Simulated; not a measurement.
# Phonon-limited resistivity of TiSe2 (P-3m1), part 2 of 5

Wanted: the electron–phonon coupling λ, α²F(ω) and the phonon-limited resistivity of TiSe2 (P-3m1), on meshes from cheap to dear.

DFT PBE, scalar-relativistic, plane waves, PAW.

So far. Step 2 (Relaxing cell and atoms): The largest force is now 3.8e-4 eV/Å and the largest stress component 0.0031 GPa.

### 3. Relaxation

The cell moved far, so the relaxation is started again from the new cell to confirm it.

Input file input.yaml:

```yaml
crystal:
  lattice:
    - [3.5427033391, 0.0, 0.0]
    - [-1.7713516695, 3.0680710897, 0.0]
    - [0.0, 0.0, 6.7262013188]
  atoms:
    - { symbol: Ti, position: [0.0, 0.0, 0.0] }
    - { symbol: Se, position: [0.3333333333, 0.6666666667, 0.2299058355] }
    - { symbol: Se, position: [0.6666666667, 0.3333333333, 0.7700941645] }
kpoints:
  mp_grid: { grid: [9, 9, 6] }
hamiltonian:
  xc: pbe
scf:
  occupations: { method: gaussian, width: 0.1 }
output:
  forces: true
  stress: true
  eigenvalues: true
  write_density: true
  write_potential: true
  elf: true
  volumetric_format: npy
relax:
  adjacent_minimum: "off"
  f_tol: 0.005
  max_steps: 80
  cell: { stress_tol: 0.05 }
```

On the command line:

```
dft run input.yaml --threads 8 --pin off --max-ram 16384MiB --backend cpu --events-out ev --progress --plain --runs-dir out
```

Numbers of over 12 decimals in the logs are rounded to 6 here.

Log:

```text
[the first part of the log is left out]
  E_vxc        = -319.061844  (∫ρ·V_xc dr)
  E_paw        = -4868.833551  (= ΣΔE_a)
  E_vpaw       = 269.305178  (= ΣTr[D̂ρ^β])
  E_aug_tail   = -0.001091  (compensation charges beyond the density's cutoff)
  E_ewald      = -4138.046610
  E_smearing   = -0.003474  (= −TS)
  E_closure    = 0.000000  (closes the sum)
  Σ components = -13441.206340   (vs F -13441.206340, Δ=0.00e0)
--- Forces (eV/Å), atoms counted from 1 ---
  atom   1  Ti    -0.00000000    -0.00000000     0.00000000
  atom   2  Se    -0.00000000     0.00000000     0.00037503
  atom   3  Se     0.00000000    -0.00000000    -0.00037503
  max |Σ_I F_I| component: 4.63e-18 eV/Å
--- Stress (GPa, compression-positive) ---
       -0.003045      -0.000000       0.000000
        0.000000      -0.003045      -0.000000
        0.000000      -0.000000       0.001027
  P = ⅓ Tr σ = -0.0017 GPa (-0.017 kbar)
--- Band table (eV; the first three rows and the last of 62) ---
[...]
--- Relaxed structure (1 steps of the walk, 1 accepted, 1 SCFs on fresh bases) ---
[...]
cell:  # Å, volume = 73.1089 Å³
    - [3.542703, -2.886744572251013e-11, 0.0]
    - [-1.771352, 3.068071, 0.0]
    - [0.0, 0.0, 6.7262013188]
  atoms:
    - { symbol: Ti, position: [0.0, 0.0, 0.0] }
    - { symbol: Se, position: [0.333333, 0.666667, 0.2299058355] }
    - { symbol: Se, position: [0.666667, 0.333333, 0.7700941645] }
```

Wall time 2.4 s (8 threads of Arm Neoverse V2, shared host); peak memory 0.51 GiB.

Little changed from the start: no atom moved by 0.005 Å and no cell edge by 0.1 %.

Numbers from this step:

```
pressure : -0.001688 GPa
```

Electrostatic potential energy in the ac plane at fractional y = 0.000, with atoms of Ti within 0.2 Å of it. With pseudopotentials it is smooth inside the atoms' cores, unlike the true potential.

Ten even steps from '_' (-31 eV) to '@' (13 eV), each cell a mean:
```
____..--##%%@@@@%%%%**--____
__..::++##%%@@@@%%%%##==::__
--==++##%%%%%%%%%%%%%%##++==
####%%%%%%%%%%%%%%%%%%%%####
%%%%%%%%%%%%######%%%%%%%%%%
@@@@@@@@%%%%######%%@@@@@@@@
@@@@@@@@@@%%%%##%%%%@@@@@@@@
@@@@@@@@@@@@%%%%%%@@@@@@@@@@
@@@@@@@@@@@@@@@@@@@@@@@@@@@@
@@@@@@@@@@@@@@@@@@@@@@@@@@@@
@@@@@@@@@@@@@@@@@@@@@@@@@@@@
@@@@@@@@@@@@@@@@@@@@@@@@@@@@
@@@@@@@@@@@@@@@@@@@@@@@@@@@@
@@@@@@@@@@@@@@@@@@@@@@@@@@@@
@@@@@@@@@@@@@@@@@@@@@@@@@@@@
@@@@@@@@@@@@@@@@@@@@@@@@@@@@
@@@@@@@@@@%%%%%%%%%%@@@@@@@@
@@@@@@@@%%%%######%%@@@@@@@@
@@@@@@@@%%%%######%%%%@@@@@@
####%%%%%%%%%%##%%%%%%%%%%##
==++**##%%%%%%%%%%%%%%##**++
....--**%%%%%%@@%%%%##++--..
____..==##%%@@@@%%%%**--____
______--**%%@@@@%%%%**::____
```
Columns run along a (3.5 Å; values clipped at the 3rd and 97th percentile), rows up along c (6.7 Å). Atoms in or near the plane, at fractional coordinates: Ti at (0.00, 0.00).

ELF in the ac plane at fractional y = 0.000, with atoms of Ti within 0.2 Å of it. It is the smooth field of the valence electrons, not physical close to the nuclei.

Ten even steps from '_' (0.00) to '@' (0.74), each cell a mean:
```
--**%%==..::--==--....++%%++
##%%**--::==******==::==####
==--::::++##%%%%%%##==::::--
____..==##@@@@@@@@@@##--..__
__..--**%%@@@@@@@@@@%%++::..
....--**%%@@@@@@@@@@%%++--..
....::++%%@@@@@@@@@@##++::..
____..==##%%@@@@@@%%**--..__
____..::++##%%%%%%##==::____
______..::==++++++--::..____
__________........__________
____________________________
____________________________
________..::--==--::..______
______::==**##%%##**==..____
____..--**%%@@@@@@%%**--..__
__..::++##@@@@@@@@@@##==::..
....--**%%@@@@@@@@@@%%++--..
....--**@@@@@@@@@@@@%%++--..
____::++%%@@@@@@@@@@##==..__
::::::::**%%@@@@@@%%++::::::
####++::--++######++::--**##
==##%%==..::======::..++%%**
__==%%++....::--::....**##::
```
Columns run along a (3.5 Å), rows up along c (6.7 Å). Atoms in or near the plane, at fractional coordinates: Ti at (0.00, 0.00).

Valence density in the ac plane at fractional y = 0.000, with atoms of Ti within 0.2 Å of it. It is the smooth field of the valence electrons, not physical close to the nuclei.

Values in units of 1e0 e/Å³, 24 rows by 14 columns, each cell a mean:
```
8.8 7.2 3.8 1.0 0.3 0.2 0.2 0.2 0.2 0.2 0.4 1.5 4.5 7.7
4.9 3.7 1.8 0.6 0.3 0.2 0.2 0.2 0.2 0.2 0.3 0.8 2.2 4.1
1.1 0.9 0.5 0.3 0.3 0.3 0.3 0.3 0.3 0.3 0.3 0.3 0.6 0.9
0.2 0.2 0.2 0.2 0.3 0.3 0.4 0.4 0.4 0.3 0.3 0.2 0.2 0.2
0.1 0.1 0.2 0.2 0.3 0.4 0.4 0.5 0.4 0.3 0.3 0.2 0.2 0.1
0.1 0.1 0.1 0.2 0.3 0.3 0.4 0.5 0.4 0.3 0.2 0.2 0.1 0.1
0.1 0.1 0.1 0.1 0.2 0.3 0.3 0.4 0.3 0.3 0.2 0.1 0.1 0.1
0.0 0.0 0.1 0.1 0.1 0.2 0.2 0.2 0.2 0.2 0.1 0.1 0.1 0.0
0.0 0.0 0.0 0.1 0.1 0.1 0.1 0.1 0.1 0.1 0.1 0.0 0.0 0.0
0.0 0.0 0.0 0.0 0.0 0.1 0.1 0.1 0.1 0.1 0.0 0.0 0.0 0.0
0.0 0.0 0.0 0.0 0.0 0.0 0.0 0.0 0.0 0.0 0.0 0.0 0.0 0.0
0.0 0.0 0.0 0.0 0.0 0.0 0.0 0.0 0.0 0.0 0.0 0.0 0.0 0.0
0.0 0.0 0.0 0.0 0.0 0.0 0.0 0.0 0.0 0.0 0.0 0.0 0.0 0.0
0.0 0.0 0.0 0.0 0.0 0.0 0.1 0.1 0.1 0.0 0.0 0.0 0.0 0.0
0.0 0.0 0.0 0.0 0.1 0.1 0.1 0.1 0.1 0.1 0.1 0.0 0.0 0.0
0.0 0.0 0.1 0.1 0.1 0.2 0.2 0.2 0.2 0.2 0.1 0.1 0.0 0.0
0.1 0.1 0.1 0.1 0.2 0.2 0.3 0.3 0.3 0.2 0.2 0.1 0.1 0.1
0.1 0.1 0.1 0.2 0.2 0.3 0.4 0.4 0.4 0.3 0.2 0.2 0.1 0.1
0.1 0.1 0.1 0.2 0.3 0.4 0.4 0.5 0.4 0.4 0.3 0.2 0.1 0.1
0.2 0.2 0.2 0.2 0.3 0.3 0.4 0.4 0.4 0.3 0.3 0.2 0.2 0.2
0.6 0.5 0.4 0.3 0.3 0.3 0.3 0.3 0.3 0.3 0.3 0.3 0.4 0.5
3.4 2.5 1.3 0.5 0.3 0.2 0.2 0.2 0.2 0.2 0.3 0.6 1.5 2.8
8.1 6.5 3.4 0.9 0.3 0.2 0.2 0.2 0.2 0.2 0.3 1.3 4.0 7.0
9.9 8.4 4.7 1.2 0.3 0.2 0.1 0.1 0.1 0.2 0.4 1.8 5.5 8.9
```
Columns run along a (3.5 Å), rows up along c (6.7 Å). Atoms in or near the plane, at fractional coordinates: Ti at (0.00, 0.00).

The largest force is now 3.8e-4 eV/Å and the largest stress component 0.0030 GPa.

### 4. Tight relaxation

Residual forces and stress shift phonon frequencies, so the cell is relaxed again, with tight thresholds and the mesh and smearing of this input.

input.yaml, the sections that differ from step 3:

```yaml
kpoints:
  mp_grid: { grid: [9, 9, 4] }
scf:
  occupations: { method: methfessel_paxton, width: 0.2 }
output:
  forces: true
  stress: true
  eigenvalues: true
relax:
  adjacent_minimum: "off"
  f_tol: 0.001
  max_steps: 60
  cell: { stress_tol: 0.01 }
# crystal, hamiltonian: as in step 3
```

Log:

```text
[the first part of the log is left out]
  E_vxc        = -319.060410  (∫ρ·V_xc dr)
  E_paw        = -4868.825129  (= ΣΔE_a)
  E_vpaw       = 269.319924  (= ΣTr[D̂ρ^β])
  E_aug_tail   = -0.001093  (compensation charges beyond the density's cutoff)
  E_ewald      = -4120.973334
  E_smearing   = 0.000477  (= −TS)
  E_closure    = 0.000000  (closes the sum)
  Σ components = -13441.204048   (vs F -13441.204048, Δ=0.00e0)
--- Forces (eV/Å), atoms counted from 1 ---
  atom   1  Ti    -0.00000000     0.00000000     0.00000000
[...]
-0.000000      -0.000000       0.000033
  P = ⅓ Tr σ = -0.0003 GPa (-0.003 kbar)
--- Band table (eV; the first three rows and the last of 43) ---
[...]
--- Relaxed structure (5 steps of the walk, 5 accepted, 1 SCFs on fresh bases) ---
[...]
cell:  # Å, volume = 73.3687 Å³
    - [3.543182, -2.8871345216204062e-11, 2.241048795382864e-19]
    - [-1.771591, 3.068486, 0]
    - [4.2548709051494605e-19, 1.1400892228970301e-19, 6.748287]
  atoms:
    - { symbol: Ti, position: [0, 0, 0] }
    - { symbol: Se, position: [0.333333, 0.666667, 0.229092] }
    - { symbol: Se, position: [0.666667, 0.333333, 0.770908] }
```

The job ended after 3.7 s (8 threads; peak memory 0.49 GiB).

Relaxation path:

```csv
step,energy less that of the first step (eV),largest force component (eV/Å),pressure (GPa),volume (Å³)
1,0.0000,0.0030,0.00,73.11
2,0.0000,0.0047,0.01,73.19
3,0.0000,0.0006,0.00,73.17
4,0.0000,0.0002,0.00,73.28
5,0.0000,0.0001,0.00,73.37
6,0.0000,0.0001,0.00,73.37
```

The log counts 1 steps on a newly chosen plane-wave basis, not all of them marked here; energy and pressure can jump at such steps.

```csv
"conventional cell, symmetrised",before,after,change
a (Å),3.543,3.543,+0.0 %
b (Å),3.543,3.543,+0.0 %
c (Å),6.726,6.748,+0.3 %
volume (Å³/atom),24.37,24.46,+0.4 %
```

The relaxed structure:

```xyz
3
Lattice="3.5432 0.0000 0.0000 -1.7716 3.0685 0.0000 0.0000 0.0000 6.7483" Properties=species:S:1:pos:R:3 pbc="T T T"
Ti    0.0000    0.0000    0.0000
Se    0.0000    2.0457    1.5460
Se    1.7716    1.0228    5.2023
```

This step gave:

- pressure: -2.50e-4 GPa
- volume per atom: 24.46 Å³

The largest force is now 5.9e-5 eV/Å and the largest stress component 3.9e-4 GPa, small enough for phonons.

### 5. Phonons by linear response: q 2×2×1, k 6×6×3

Before any scattering is computed, the phonons show whether the structure is a minimum.

Input file input.yaml:

```yaml
crystal:
  lattice:
    - [3.5431818885, 0.0, 0.0]
    - [-1.7715909442, 3.0684855257, 0.0]
    - [0.0, 0.0, 6.7482874235]
  atoms:
    - { symbol: Ti, position: [0.0, 0.0, 0.0] }
    - { symbol: Se, position: [0.3333333333, 0.6666666667, 0.2290920918] }
    - { symbol: Se, position: [0.6666666667, 0.3333333333, 0.7709079082] }
kpoints:
  mp_grid: { grid: [6, 6, 3] }
hamiltonian:
  xc: pbe
scf:
  occupations: { method: methfessel_paxton, width: 0.2 }
output:
  eigenvalues: true
phonons:
  method: dfpt
  qmesh: [2, 2, 1]
  temperatures: { t_max: 1000, t_step: 50 }
  qpath:
    path:
      - [[0.0, 0.0, 0.0], [0.5, 0.0, 0.0], [0.33333333, 0.33333333, 0.0], [0.0, 0.0, 0.0], [0.0, 0.0, 0.5], [0.5, 0.0, 0.5], [0.33333333, 0.33333333, 0.5], [0.0, 0.0, 0.5]]
      - [[0.5, 0.0, 0.5], [0.5, 0.0, 0.0]]
      - [[0.33333333, 0.33333333, 0.5], [0.33333333, 0.33333333, 0.0]]
    npoints: 10
```

Log:

```text
[...]
Crystal: 3 atoms, lattice volume = 73.369 Å³
Basis set: ecut = 420 eV, 1445 PW (Γ), exchange–correlation on 48×48×96 points (8 copies of the dense FFT grid, shifted against one another)
Bands: 27, of which v1, the nominal top of the filled ones, is band 22 counted from 1 (21 counted from 0)
Symmetry: 12 space group operations
k-points: 17 of 108
[...]
SCF iter   1: F=—  HF=-13441.193804 eV  |F-HF|=—  |Δ(HF+E_count)|=         —  Δρ=2.38e-3  dr2=7.93e-3  ethr=1.77e-3  ⟨swp⟩=5.0  Hψ=1749  notcnv=0
[...]
SCF iter   9: F=-13441.193730 eV  HF=-13441.193730 eV  |F-HF|=3.64e-12  |Δ(HF+E_count)|=  1.66e-10  S|Δr|=    0.00e0  Δρ=4.90e-8  dr2=1.11e-12  ethr=1.00e-12  ⟨swp⟩=6.4  Hψ=1914  notcnv=0
SCF 1 converged in 9 iterations: F = -13441.193730 eV  dr2 = 1.11e-12
[...]
phonons: the bands overlap, so this run is a metal and interpolates without the dipole-dipole term. If the crystal is really an insulator or semiconductor, its LO-TO splitting is missing
NSCF: frozen V_eff on 17 k-points
[...]
DFPT response loops at q = (0, 0, 0) (fractional): preconditioner auto → none (partly filled bands, converged f_vac=0.153); β = 0.50; Broyden in place of MSR1
[...]
SCF converged after 9 iterations
Stability not checked: this state was not tested for a lower state beside it, because cold or Methfessel-Paxton smearing, or corrected tetrahedra, fill the levels in a way that the test cannot read (fill_not_monotonic; see scf.lower_state_search)
Free energy (F): -13441.193730 eV
[...]
Internal energy: -13441.190086 eV  (E = F + TS)
E sigma→0 (E₀):  -13441.192819 eV
Entropy (-TS):   -0.003643 eV (-1.214 meV/atom)
Fermi energy:    7.903313 eV
Step filling:    the computed levels leave a gap of 0.0975 eV = 0.5 smearing widths at the electron count; against every level under it full and every level over it empty, smearing changes F+E_penalty+E_count by -0.710 meV and its σ→0 estimate by +0.201 meV
[...]
--- Band table (eV; the first three rows and the last of 17) ---
  k-point 0: bands = [... 18 lower, 5.7128, 7.3016, 8.3713, 8.3713, 8.3773, 8.3773, 8.5659, 11.3369, ... 1 higher]
  k-point 1: bands = [... 18 lower, 5.7210, 6.2172, 8.3399, 8.3399, 8.3695, 8.3695, 8.9011, 11.3983, ... 1 higher]
  k-point 2: bands = [... 18 lower, 5.7752, 6.3293, 7.3675, 7.4505, 8.3552, 9.1110, 9.1923, 10.6592, ... 1 higher]
  k-point 16: bands = [... 18 lower, 4.0039, 5.1987, 5.6919, 5.6919, 9.0252, 9.2946, 9.2946, 10.9032, ... 1 higher]
--- Phonons (Γ-DFPT): 4 representative perturbations + reference (Σ response iterations 13) ---
  ASR residual: 2.911e-5 → 0.000e0 eV/Å²; symmetrization residual: 4.602e-6 eV/Å²
  ASR residual per site (eV/Å²): 2.91e-5 8.62e-6 8.62e-6
  Γ frequencies (cm⁻¹): 0.00 0.00 0.00 132.29 132.29 169.65 169.65 192.63 284.62
--- Phonons (arbitrary-q DFPT): 2 irreducible q on the 2×2×1 mesh ---
  q = [0.0000, 0.0000, 0.0000] (star 1, of the zone-centre solve; hermiticity 8.41e-7, symmetrization 1.16e-10): -0.00 -0.00 -0.00 132.29 132.29 169.65 169.65 192.63 284.62
  q = [0.0000, -0.5000, 0.0000] (star 3, 6 solved perturbations on 34 of 108 k-point pairs; hermiticity 3.07e-6, symmetrization 1.51e-6): 11.35 91.11 112.72 135.91 136.02 158.29 183.87 193.81 297.11
  sum rule: each row above includes the acoustic sum rule's correction from the zone centre's row sums; it moved no ω² by more than (0.41 cm⁻¹)²
  mesh force constants: q→R imaginary residual 2.38e-17; ASR residual 2.911e-5 → 0.000e0 eV/Å²; symmetrization residual 5.329e-15 eV/Å²
  interpolated dispersion: 93 rows × 9 modes
  density of states and harmonic sums: on the 20×20×9 q-mesh, interpolated from the force constants of a 2×2×1 supercell (no non-analytic term)
  largest difference from the sums on the solved wave vectors: F 3.98e-2 eV, S 1.04e-4 and C_V 6.40e-5 eV/K
  zero-point energy: 0.083466 eV/cell   skipped modes (ω ≤ 0): 15, of them read as no rigid motion or as one in doubt: 12 (6.667e-3 modes/cell left out, lowest 0.00 cm⁻¹)   left out of the sums: 8.33e-4 of the cell's modes: C_V's classical limit lies that fraction below 3 k_B per atom; for a crystal, a wire or a layer, F and S can be off by more, and a phonons.interpolated_qmesh denser along its periods is the remedy for the sampling
```

Run time: 8.5 s. Hardware: 8 threads; peak memory 0.67 GiB; 57 s of CPU time.

Numbers from this step:

```
zero point energy                                                              : 0.08347 eV/cell
share of imaginary modes in the plain interpolation between solved wavevectors : 0
highest frequency, solved or plainly interpolated                              : 297.1 cm⁻¹
Debye temperature (second moment)                                              : 300 K
```

Solved on the 2×2×1 mesh alone; all other wavevectors are interpolated, and an axis with one point has no dispersion of its own. Phonon branches along the path, in cm⁻¹:

```csv
point,branch 1,branch 2,branch 3,branch 4,branch 5,branch 6,branch 7,branch 8,branch 9
Γ,0,0,0,132,132,170,170,193,285
halfway,60,82,115,124,138,151,162,227,261
M,11,91,113,136,136,158,184,194,297
halfway,86,93,126,128,148,168,180,193,276
K,96,117,117,151,155,155,195,225,225
halfway,68,99,120,127,132,155,161,244,244
Γ,0,0,0,132,132,170,170,193,285
halfway,0,0,0,132,132,170,170,193,285
A,0,0,0,132,132,170,170,193,285
halfway,60,82,115,124,138,151,162,227,261
L,11,91,113,136,136,158,184,194,297
halfway,86,93,126,128,148,168,180,193,276
H,96,117,117,151,155,155,195,225,225
halfway,68,99,120,127,132,155,161,244,244
A,0,0,0,132,132,170,170,193,285
jump to L,11,91,113,136,136,158,184,194,297
halfway,11,91,113,136,136,158,184,194,297
M,11,91,113,136,136,158,184,194,297
jump to H,96,117,117,151,155,155,195,225,225
halfway,96,117,117,151,155,155,195,225,225
K,96,117,117,151,155,155,195,225,225
```

The phonon branches as a text plot (rows in cm⁻¹):

```
    291 |      ****                      ****             ***
    279 |**   *    *         ********   *    *         ***
    266 |  ***              *        ***              *
    254 |           *  *** *                  *  *** *
    241 |            **   *                    *    *
    229 |    *           * *           *        *  * *       ****
    217 |   * *      ****   *         * *      * **   *
    204 | **   *             *      **   *             *
    192 |*      *******       ******      *******       *********
    179 |      *****   *                 *****   *        ***
    167 |******   ***  *** **************    **  *** *****
    155 |  * *****  ***  *****       * ****** ***  *****  *******
    142 | **************** ***      ******* **** *** ***
    130 |*** *******     ************* *******     **********
    118 |   **  *** ********          **  *** ********    *******
    105 |   * **    *  ****           * **    *  ****
     93 |       ********    *             ********    *   *******
     80 |  * ***   *    ** *         * ***   *    ** *
     68 |   * *           * **        * *           * **
     56 | ** * *  *        *        ** * *           *
     43 | ***               **      ***     *         **
     31 |**     *            **     *     *            **
     19 |*       *            *                         *
      6 |                      *****       *             ****
         Γ       M   K         Γ   A       L    H       A|L M|H K
```

Lowest modes at the softest wavevector of the mesh. The modes at q = (0.500, 0.500, 0.000) (shares of kinetic energy by element, %):

```csv
mode,frequency (cm⁻¹),Ti %,Se %
1,11.3,78,22
2,91.1,40,60
3,112.7,22,78
4,135.9,0,100
5,136.0,23,77
6,158.3,0,100
```

Displacements in mode 1 (11.3 cm⁻¹), the largest set to 1, in the home cell:
```
Ti1  0.58  1.00  0.00
Se2 -0.17 -0.29  0.00
Se3 -0.17 -0.29  0.00
```

Displacements in mode 5 (136.0 cm⁻¹), the largest set to 1, in the home cell:
```
Ti1  0.76 -0.44  0.56
Se2 -0.24  0.14 -1.00
Se3 -0.24  0.14 -1.00
```

Among the solved wavevectors the lowest mode, translations apart, is 11.3 cm⁻¹, so these are real on this k mesh.

(Part 2 of 5 ends here.)

[Logs are printed without paths, hosts, clocks, repeated set-up lines and the standing remarks that a program may print on its own settings, such as how far it seeks lower states.]

[Hosts, paths, dates, database ids (printed as entryN), source tags and the programs' standing remarks are cut or masked in the printed files.]
